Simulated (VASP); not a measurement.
# Pairing of oppositely charged defects in MgO: the paired share at 580 K

## Problem

A fixed defect of effective charge one sits on some Mg sites of rock-salt MgO. A mobile defect of the opposite charge sits on an equal number of O sites. A neighbouring pair is neutral as a whole, so it carries no net current as long as it moves as a unit, and pairing therefore lowers the ionic conductivity that doping was meant to provide. What share of the defects is paired in equilibrium, and is it enough to count nearest neighbours only?

The dielectric constant is computed by density-functional theory with the PBEsol functional. The starting structure of one or more of the runs came from the Materials Project. No particular defects are meant, but both charges are one: a bare oxygen vacancy, with effective charge two, is not covered by these numbers.

| quantity | symbol | value | unit | origin |
| --- | --- | --- | --- | --- |
| static dielectric constant (geometric mean) | $\varepsilon$ | 10.04 | – | computed [1] |
| distance to the nearest O sites | $d_1$ | 2.106 | Å | from the cell |
| number of these sites | $z_1$ | 6 | – | from the cell |
| density of O sites | $N_0$ | 5.36×10²² | cm⁻³ | from the cell |
| concentration of each partner | $c$ | 1.00×10¹⁶ | cm⁻³ | chosen condition |
| temperature | $T$ | 580 | K | chosen condition |

[1] Computed: VASP 6.6.1, plane waves and PAW, Kohn-Sham DFT, PBEsol.

Constants: $e^2/4\pi\varepsilon_0$ = 14.4 eV Å; $k_B$ = 8.6173×10⁻⁵ eV/K.

1. Derive the association constant and evaluate it for the nearest shell.
2. Find the paired share, and the temperature at which half the defects are paired.
3. Extend the count to all shells inside the Bjerrum distance. Does the share change?
4. How far does the answer depend on the binding energy?

## Solution

### Coulomb binding and mass action

Treat the crystal between the defects as a continuum of dielectric constant $\varepsilon$. The energy gained by bringing the partners from far apart to a distance $r$ is then

$$E(r)=\frac{e^2}{4\pi\varepsilon_0\,\varepsilon\,r}.$$

For the nearest O sites,

$$E_1=\frac{14.400\ \text{eV Å}}{10.04\times 2.106\ \text{Å}}=0.6810\ \text{eV}.$$

The thermal energy is

$$k_BT=(8.6173\times10^{-5}\ \text{eV/K})\times 580\ \text{K}=0.04998\ \text{eV}.$$

Let $[A]$ and $[B]$ be the concentrations of unpaired defects. Far from any partner, an O site holds a mobile defect with probability $[B]/N_0$. In dilute equilibrium, a site in shell $i$ around a fixed defect has this probability multiplied by $\exp(E_i/k_BT)$. Summing over the $z_i$ sites of each shell gives

$$\frac{[AB]}{[A][B]}=K=\frac{1}{N_0}\sum_i z_i\,e^{E_i/k_BT}.$$

With the nearest shell alone,

$$K_1=\frac{6}{5.36\times10^{22}\ \text{cm}^{-3}}\exp\!\left(\frac{0.6810}{0.04998}\right)=9.26\times10^{-17}\ \text{cm}^3.$$

### The paired share

If a share $p$ of each kind is paired, then $[AB]=pc$ and $[A]=[B]=(1-p)c$. Mass action becomes

$$\frac{p}{(1-p)^2}=Kc,\qquad p=1-\frac{2}{1+\sqrt{1+4Kc}}.$$

The other root of the quadratic equation would give a share above one. Here

$$K_1c=(9.26\times10^{-17}\ \text{cm}^3)\times(1.000\times10^{16}\ \text{cm}^{-3})=0.926,$$

$$p_1=1-\frac{2}{1+\sqrt{1+4\times0.926}}=1-\frac{2}{1+2.169}=0.369.$$

Half pairing requires $K_1c=2$. Solving for the temperature gives

$$T_{1/2}=\frac{E_1}{k_B\ln\left(2N_0/z_1c\right)}=\frac{0.6810\ \text{eV}}{(8.6173\times10^{-5}\ \text{eV/K})\ln(1.787\times10^{6})}=549\ \text{K}.$$

The chosen temperature thus lies a little above the point of half pairing, in the range where the share responds strongly to the binding.

### The outer shells

In a continuum, the weight of partners at distance $r$ is $r^2\exp[E(r)/k_BT]$. Setting the derivative of its logarithm to zero gives a minimum where $E(r)=2k_BT$, the usual border between paired and free:

$$r_B=\frac{e^2}{8\pi\varepsilon_0\,\varepsilon\,k_BT}=\frac{14.400\ \text{eV Å}}{2\times10.04\times0.04998\ \text{eV}}=14.3\ \text{Å}.$$

Seen from an Mg site, the O sites lie at $d_1(h,k,l)$, where $h$, $k$ and $l$ are integers with an odd sum. The full count adds $\exp[E(r)/k_BT]$ for every such site with $r<r_B$ and divides by $N_0$. The first shells are these:

First shells (from the lattice of the cell):

| r (Å) | sites | E (eV) | z exp(E/kT) |
| --- | --- | --- | --- |
| 2.11 | 6 | 0.680 | 4.84×10⁶ |
| 3.65 | 8 | 0.393 | 20800 |
| 4.71 | 24 | 0.305 | 10600 |
| 6.32 | 30 | 0.227 | 2810 |
| 6.98 | 24 | 0.205 | 1460 |
| 7.59 | 24 | 0.189 | 1050 |

The table uses distances rounded to 0.01 Å. The exponential magnifies that rounding, so the first entry is about 2.5 % below the value contained in $K_1$. This is more than all outer shells contribute, and the table should therefore be used only for the outer terms.

The complete sum, taken with unrounded distances, is $9.37\times10^{-17}\ \text{cm}^3$. With $Kc=0.937$, the same root gives a paired share of 0.371.

| step | symbol | value | unit |
| --- | --- | --- | --- |
| binding in the nearest shell | $E_1$ | 0.6810 | eV |
| thermal energy | $k_BT$ | 0.04998 | eV |
| association constant, nearest shell | $K_1$ | 9.26×10⁻¹⁷ | cm³ |
| product Kc | $K_1c$ | 0.926 | – |
| paired share | $p_1$ | 0.369 | – |
| Bjerrum distance | $r_B$ | 14.3 | Å |
| temperature of half pairing, nearest shell | $T_{1/2}$ | 549 | K |

| quantity | estimate | reference | unit | estimate less reference |
| --- | --- | --- | --- | --- |
| association constant | 9.26×10⁻¹⁷ | 9.37×10⁻¹⁷ (a) | cm³ | −1.1×10⁻¹⁸ (−1.2 %) |
| paired share | 0.369 | 0.371 (a) | – | −0.0020 (−0.5 %) |

(a) Sum over all lattice sites inside the Bjerrum distance.

The outer shells add just under 1 % to $K$. The small remainder of the difference is within the rounding of $d_1$ and $\varepsilon$. The exact position of the border hardly matters, because a site at $r_B$ contributes only $e^2\approx7$ to a sum of several million. Counting nearest neighbours is therefore enough within this model. The reference uses the same Coulomb law and the same $\varepsilon$, so it tests the cut in the sum and not the binding energy.

### What the binding energy decides

A change $\delta E$ in the binding multiplies $K$ by $\exp(\delta E/k_BT)$. At one bond length, strain, chemical bonding and incomplete screening can shift the true binding by tenths of an eV. A shift of only 0.1 eV changes $K$ by a factor of about 7, which moves the paired share to roughly 0.1 or 0.7. For a real pair of defects, the result of about 37 % says that pairing is likely to matter, but it does not fix the share.

Two smaller effects can be argued:

- **Dielectric constant.** Each per cent by which $\varepsilon$ is too high lowers $K$ by about 13 %. The calculation leaves out the change of $\varepsilon$ with temperature, so neither the size nor the sign of its error at 580 K is settled here.
- **Screening by free defects.** At this concentration the screening length is hundreds of Å, far beyond $r_B$. Debye–Hückel screening then lowers the binding of all counted shells by nearly the same few thousandths of an eV. This reduces $K$ by several per cent, more than the outer shells add.

Equilibrium itself is a strong assumption here. Defects on the oxygen sites of MgO generally migrate slowly, and many would be immobile at 580 K. Their distribution would then be frozen in from a higher temperature, with a smaller paired share than the equilibrium value.

### The next calculation

The next step is to choose two actual defects and compute the energy of the relaxed neighbouring pair against that of the separated defects, in large supercells corrected for the interaction of periodic charges. Incomplete screening at short range would raise $E_1$, and with it the paired share and $T_{1/2}$. Strain would act in the same direction if one defect is too large for its site and the other too small, and in the opposite direction if both misfits have the same sign. The sign of the chemical contribution depends on the defects chosen.

Wall times in the study that this comes from, which may hold more runs than are used here (VASP, PBEsol, MgO, 2 atoms), all on 8 MPI ranks of AMD EPYC 7R43 (Zen 3), shared host:

| run | k-mesh | cutoff | wall time |
| --- | --- | --- | --- |
| cell relaxation | 8×8×8 | 520 eV | 3.6 s |
| DFPT phonons and dielectric response | 9×9×9 | 400 eV | 18 s |
